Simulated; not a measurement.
## V_P (+1) in a 54-atom cell of GaP (F-43m)

Wanted: the geometry of V_P at charge +1 in GaP (F-43m), and the states that it brings. We take a cell of 54 host atoms with 1 P taken out.

Method: plane-wave PAW DFT, r2SCAN and HSE06; relaxation and single points of a defect supercell at fixed charge in a uniform background.

Report form: the programs' logs are mostly left out.

## Step 1: The structure

The cell holds 53 atoms: 27 Ga and 26 P. Cell: a = 11.565 Å, b = 11.565 Å, c = 11.565 Å, α = 60.0°, β = 60.0°, γ = 60.0°. It derives from GaP (space group F-43m). Nearest the centre at fractional (0.583, 0.583, 0.250): Ga48 at 2.36 Å, Ga44 at 2.36 Å, Ga32 at 2.36 Å, Ga50 at 2.36 Å, P27 at 3.85 Å, P10 at 3.85 Å, P22 at 3.85 Å, P35 at 3.85 Å. The cell carries charge +1.

Coordinates:

```xyz
53
Lattice="0.0000 8.1774 8.1774 8.1774 0.0000 8.1774 8.1774 8.1774 0.0000" Properties=species:S:1:pos:R:3 pbc="T T T"
Ga    0.0000    0.0000    0.0000
P     4.0887    4.0887    4.0887
Ga    2.7258    2.7258    0.0000
P     6.8145    6.8145    4.0887
Ga    5.4517    5.4517    0.0000
P     9.5404    9.5404    4.0887
Ga    2.7258    0.0000    2.7258
P     6.8145    4.0887    6.8145
Ga    5.4516    2.7258    2.7258
P     9.5403    6.8145    6.8145
Ga    8.1774    5.4517    2.7258
P    12.2662    9.5404    6.8145
Ga    5.4517    0.0000    5.4517
P     9.5404    4.0887    9.5404
Ga    8.1774    2.7258    5.4517
P    12.2662    6.8145    9.5404
Ga   10.9033    5.4517    5.4517
P    14.9920    9.5404    9.5404
Ga    0.0000    2.7258    2.7258
P     4.0887    6.8145    6.8145
Ga    2.7258    5.4516    2.7258
P     6.8145    9.5403    6.8145
Ga    5.4517    8.1774    2.7258
P     9.5404   12.2662    6.8145
Ga    2.7258    2.7258    5.4516
Ga    5.4516    5.4516    5.4516
P     9.5403    9.5403    9.5403
Ga    8.1774    8.1774    5.4516
P    12.2662   12.2662    9.5403
Ga    5.4517    2.7258    8.1774
P     9.5404    6.8145   12.2662
Ga    8.1774    5.4516    8.1774
P    12.2662    9.5403   12.2662
Ga   10.9033    8.1774    8.1774
P    14.9920   12.2662   12.2662
Ga    0.0000    5.4517    5.4517
P     4.0887    9.5404    9.5404
Ga    2.7258    8.1774    5.4517
P     6.8145   12.2662    9.5404
Ga    5.4517   10.9033    5.4517
P     9.5404   14.9920    9.5404
Ga    2.7258    5.4517    8.1774
P     6.8145    9.5404   12.2662
Ga    5.4516    8.1774    8.1774
P     9.5403   12.2662   12.2662
Ga    8.1774   10.9033    8.1774
P    12.2662   14.9920   12.2662
Ga    5.4517    5.4517   10.9033
P     9.5404    9.5404   14.9920
Ga    8.1774    8.1774   10.9033
P    12.2662   12.2662   14.9920
Ga   10.9033   10.9033   10.9033
P    14.9920   14.9920   14.9920
```

Screening for the image-charge correction: ε∞ = 10.68, ε0 = 12.72, computed on the host (DFPT, PBEsol).

The cell's shortest repeat is 11.6 Å.

## Step 2: Relaxing the atoms, r2SCAN

Each atom starts 0.05 Å or so off its site in a random direction: a symmetric start keeps its symmetry, and would miss off-centre moves and Jahn–Teller distortions. Forces are taken on a 2×2×2 shifted mesh. The cell holds 1 electron fewer than the neutral one, with a uniform background that keeps it neutral on the whole.

qp1.relax/input.yaml reads:

```yaml
crystal:
  lattice:
    - [0.0, 2.7258125, 2.7258125]
    - [2.7258125, 0.0, 2.7258125]
    - [2.7258125, 2.7258125, 0.0]
  atoms:
    - { symbol: Ga, position: [0.0, 0.0, 0.0] }
    - { symbol: P, position: [0.75, 0.75, 0.75] }
  supercell: [3, 3, 3]
  defects: [{ vacancy: 25 }]
total_charge: 1
basis:
  ecutwfc: 500
  xc_grid: 2
hamiltonian:
  xc: r2scan
  pseudopotentials: { kind: paw, paw: { folder: soft_1 } }
kpoints:
  mp_grid: { grid: [2, 2, 2], shift: [0.5, 0.5, 0.5] }
scf:
  occupations: { method: fixed }
  max_iter: 80
output:
  forces: true
  charged_corrections:
    epsilon: 10.68
    static_epsilon: 12.72
    defect_position: [0.583333, 0.583333, 0.25]
relax:
  f_tol: 0.02
  max_steps: 60
  random_displacement: { amplitude: 0.05, seed: 4468 }
checkpoint:
  write: "../qp1.relax.run"
  compress: false
  write_wavefunctions: true
  write_every: 100000
```

On the command line:

```
$ dft run input.yaml --threads 32 --pin off --max-ram 84787MiB --backend cuda --events-out ev --progress --plain --runs-dir out --max-vram 78GiB
```

It took 11 s on 1 × NVIDIA GB200 with 32 threads of Arm Neoverse V2, shared host; peak memory 2.9 GiB; 36 s of CPU time.

Relaxation path:

```
step  energy less that of the first step (eV)  largest force component (eV/Å)
   1                                   0.0000                          1.0526
   2                                  -0.8417                          0.3340
   3                                  -0.9400                          0.0313
   4                                  -0.9422                          0.0430
   5                                  -0.9440                          0.0392
   6                                  -0.9463                          0.0185
   7                                  -0.9463                          0.0185
```

The atoms that moved most (Å, from the sites as typed, ahead of the random displacement, the mean shift of all atoms taken out):

| atom | dx | dy | dz | length |
| --- | --- | --- | --- | --- |
| Ga50 | -0.099 | -0.098 | -0.098 | 0.170 |
| Ga32 | 0.074 | -0.049 | -0.050 | 0.102 |
| Ga48 | -0.049 | -0.048 | 0.073 | 0.100 |
| Ga44 | -0.044 | 0.068 | -0.043 | 0.092 |
| P27 | -0.031 | -0.030 | 0.000 | 0.043 |
| P31 | -0.030 | 0.001 | -0.030 | 0.043 |
| P43 | 0.000 | -0.030 | -0.030 | 0.042 |
| P10 | 0.007 | 0.027 | 0.005 | 0.029 |

The largest force component ends at 0.0185 eV/Å, within the tolerance of 0.02 eV/Å. The energy fell by 0.95 eV, counted from the randomly displaced start.

Neighbours of the ideal centre at the end:

```
atom  distance (Å)
Ga50         2.187
Ga44         2.453
Ga48         2.459
Ga32         2.460
 P31         3.809
 P27         3.810
 P43         3.811
  P8         3.842
 P29         3.842
 P20         3.843
 P35         3.854
 P14         3.854
 P22         3.856
 P10         3.856
 P47         3.856
 P37         3.857
```

## Step 3: Single point on the relaxed structure

This run also reports how far each state near the gap is spread.

qp1.semi/input.yaml reads:

```yaml
crystal:
  checkpoint: "../qp1.relax.run"
  host: checkpoint
total_charge: 1
basis:
  ecutwfc: 500
  xc_grid: 2
hamiltonian:
  xc: r2scan
  pseudopotentials: { kind: paw, paw: { folder: soft_1 } }
kpoints:
  mp_grid: { grid: [2, 2, 2], shift: [0.5, 0.5, 0.5] }
scf:
  occupations: { method: fixed }
  max_iter: 80
output:
  forces: true
  charged_corrections:
    epsilon: 10.68
    static_epsilon: 12.72
    defect_position: [0.583333, 0.583333, 0.25]
  eigenvalues: true
  eigenstates: { localisation: true }
checkpoint:
  read: "../qp1.relax.run"
  write: "../qp1.semi.run"
  compress: false
  write_wavefunctions: false
  write_every: 100000
```

It took 3.2 s on 1 × NVIDIA GB200 with 32 threads; peak memory 2 GiB; 26 s of CPU time.

States next to the filling edge at the first k-point, on the run's own zero (eigenstates.tsv). The participation number counts the atoms that a state is spread over, of 53; bands count from 0.

| spin | band | energy (eV) | occupation | participation | largest share on | share |
| --- | --- | --- | --- | --- | --- | --- |
| both | 234 | 5.728 | 2.00 | 39.7 | P22 | 0.04 |
| both | 235 | 5.933 | 2.00 | 39.9 | P31 | 0.04 |
| both | 236 | 5.933 | 2.00 | 39.9 | P43 | 0.04 |
| both | 237 | 6.024 | 2.00 | 17.0 | Ga50 | 0.13 |
| both | 238 | 6.450 | 2.00 | 36.1 | P39 | 0.04 |
| both | 239 | 6.450 | 2.00 | 36.1 | P16 | 0.04 |
| both | 240 | 8.106 | 0.00 | 9.0 | Ga50 | 0.28 |
| both | 241 | 8.601 | 0.00 | 12.9 | Ga44 | 0.22 |
| both | 242 | 8.604 | 0.00 | 12.9 | Ga32 | 0.19 |
| both | 243 | 8.837 | 0.00 | 47.1 | Ga25 | 0.03 |
| both | 244 | 8.955 | 0.00 | 50.5 | Ga5 | 0.03 |

Under r2SCAN at the first k-point of a 2×2×2 shifted mesh, the highest filled state is spread over 36 of 53 atoms, and the lowest empty one, 1.66 eV above it, is spread over 9 of 53 atoms.

## Step 4: Levels and charges at this geometry, HSE06

Exact exchange opens the gap and lessens the self-interaction that spreads bound carriers; this run is a single point, since a relaxation would cost many times more. This run also reports how far each state near the gap is spread.

qp1.hybm/input.yaml, as its differences from qp1.semi/input.yaml of step 3:

```diff
@@ -5,6 +5,6 @@
 basis:
-  ecutwfc: 500
+  ecutwfc: 420
   xc_grid: 2
 hamiltonian:
-  xc: r2scan
+  xc: hse06
   pseudopotentials: { kind: paw, paw: { folder: soft_1 } }
@@ -24,4 +24,3 @@
 checkpoint:
-  read: "../qp1.relax.run"
-  write: "../qp1.semi.run"
+  write: "../qp1.hybm.run"
   compress: false
```

Run time: 22 s. Hardware: 1 × NVIDIA GB200 with 32 threads; peak memory 4.2 GiB; 1.8 min of CPU time.

Under HSE06 at a 2×2×2 shifted mesh the largest force component on this structure is 0.03 eV/Å.

Under HSE06 at the first k-point of a 2×2×2 shifted mesh, the highest filled state is spread over 36 of 53 atoms, and the lowest empty one, 2.12 eV above it, is spread over 9 of 53 atoms.

From the caveats of place-levels on the HSE06 run of this state at a 2×2×2 shifted mesh, each cut to its opening words:

- charge +1: how wide its charge is, is not read beside other atoms or cores, and a band state would take no correction
- charge +1: its alignment with the host at atomic sites is doubtful: the mean over the far sites moves by -0.1053 eV from their farther parts to their nearer, more than [...]

## Step 5: Outcome

```yaml
charge: +1
total_moment: none, the run has no spin polarisation
energy_gained_in_the_first_finished_relaxation_of_this_state_as_set_up: 0.95 eV, from the randomly displaced start
largest_displacement_from_the_ideal_sites_r2scan: 0.17 Å
atoms_nearest_to_the_centre_r2scan: Ga 2.19, Ga 2.45, Ga 2.46, Ga 2.46, P 3.81, P 3.81, P 3.81, P 3.84, P 3.84, P 3.84, P 3.85, P 3.85, P 3.86, P 3.86 Å
correction_by_place_levels_image_charge_and_alignment_hse06: -0.07 eV
highest_filled_state_at_the_first_k_point_r2scan_2x2x2_shifted_mesh: spread over 36 of 53 atoms
lowest_empty_state_at_the_first_k_point_r2scan_2x2x2_shifted_mesh: 1.66 eV above it, spread over 9 of 53 atoms
highest_filled_state_at_the_first_k_point_hse06_2x2x2_shifted_mesh: spread over 36 of 53 atoms
lowest_empty_state_at_the_first_k_point_hse06_2x2x2_shifted_mesh: 2.12 eV above it, spread over 9 of 53 atoms
```

What this shows: At charge +1 the cell relaxes by 0.95 eV from its start (a figure that depends in part on that start) in its first finished relaxation; after the last one (r2SCAN) atoms stand up to 0.17 Å from the ideal sites; at the first k-point (r2SCAN, 2×2×2 shifted mesh) the highest filled state is spread over 36 of 53 atoms and the lowest empty one lies 1.66 eV above it. place-levels (HSE06) holds charge +1 at 0 μB, and puts (+2/+1) at 0.11 eV (no change of the lowest state) and (+1/0) at 1.22 eV above the valence top, with a gap of 2.29 eV. The energy fell by 0.946 eV from the randomly displaced start; against the sites as typed, Ga50 ends farthest off, by 0.17 Å, once the mean shift is taken out. Limits (r2SCAN results): r2SCAN makes the gap too small and tends to spread out bound carriers.

[Logs are printed without paths, hosts, clocks, repeated set-up lines and the standing remarks that a program may print on its own settings, such as how far it seeks lower states.]

[Hosts, paths, dates, database ids (printed as entryN), source tags and the programs' standing remarks are cut or masked in the printed files.]

[A defect's name tells the site on which it was built; relaxed atoms can leave that site.]

[For some hosts the program warned that the k-mesh of the response run may be too coarse for force constants and the static dielectric constant; such warnings are not shown here.]
